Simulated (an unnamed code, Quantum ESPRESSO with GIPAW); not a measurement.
# Polymorphs of LiH2N and their 1H parameters

All values are calculated: GIPAW with PBEsol, plane-wave PAW files from pslibrary 1.0.0 recipes, without spin-orbit coupling (Quantum ESPRESSO with GIPAW, a patched development version). Reference lines, from the same functional and files: 1H: δ = (29.71 − σ) / 1.204, zero at TMS, fitted to 11 measured values, from Ca(BH4)2, Ca(OH)2, CsH2PO4, LiBH4, LiH, MgH2, NaH, NaOH and NH4H2PO4, with a scatter of 0.61 ppm r.m.s., with σ taken with the shape term of a sphere. Kinds of site that fitted badly were split off after the misses were seen, so the scatter is that of the points kept. Spans are on the shift scale, from tensors without the shape term.

Some cells are computed entries of the Materials Project and may be hypothetical forms.

2 structures of LiH2N from crystal databases, some of which may be hypothetical or stable only far from ambient conditions:

```tsv
form	space group	atoms in the primitive cell	its edges (Å)	geometry	H sites
A	P-42_1m	8	3.55, 3.55, 4.75	atoms relaxed	bound to N (4 atoms)
B	Cc	8	3.99, 3.99, 5.64	atoms relaxed	bound to N, H bond to N at 2.27 Å (2 atoms); bound to N (2 atoms)
```

One of them gives these 1H lines:

```tsv
δ_iso (ppm)	relative area	span (ppm)
0.50	1	13.93
-2.01	1	10.57
```

Simulated spectrum: 1H MAS at 30 kHz, 14.1 T (600.3 MHz), lines broadened by 0.5 ppm; rigid lattice, with dipolar and J couplings left out. Its lines over 1.5 % of the strongest:

```tsv
δ (ppm)	area
0.50	1.00
-2.01	1.00
```

**Question.** Which form is it?

Form B (Cc). The calculated lines of all forms:

```tsv
form	δ_iso (ppm)	relative area	span (ppm)
A	-0.79	1	12.73
B	0.50	1	13.93
B	-2.01	1	10.57
```

What tells it apart: from A, the number of sites (2 against 1).

Measured cost of this study's runs, whether or not they are used above (PBEsol, LiH2N, 8 atoms), on shared hosts:

| program | run | k-mesh | cutoff | hardware | wall time |
| --- | --- | --- | --- | --- | --- |
| unnamed code | SCF and fields at the nuclei | 6×6×4 | 420 eV | 4 threads of Arm Neoverse V1 | 1.7 s |
| unnamed code | SCF and fields at the nuclei | 5×5×4 | 420 eV | 4 threads of Arm Neoverse V2 | 0.64 s |

Each time is that of one step. Some steps read the files of earlier runs, which need not all be listed here.

[Logs are printed without paths, hosts, clocks, repeated set-up lines and the standing remarks that a program may print on its own settings, such as how far it seeks lower states.]

[Hosts, paths, dates, database ids (printed as entryN), source tags and the programs' standing remarks are cut or masked in the printed files.]

[This study's Quantum ESPRESSO runs used a patched development version (8.0dev).]
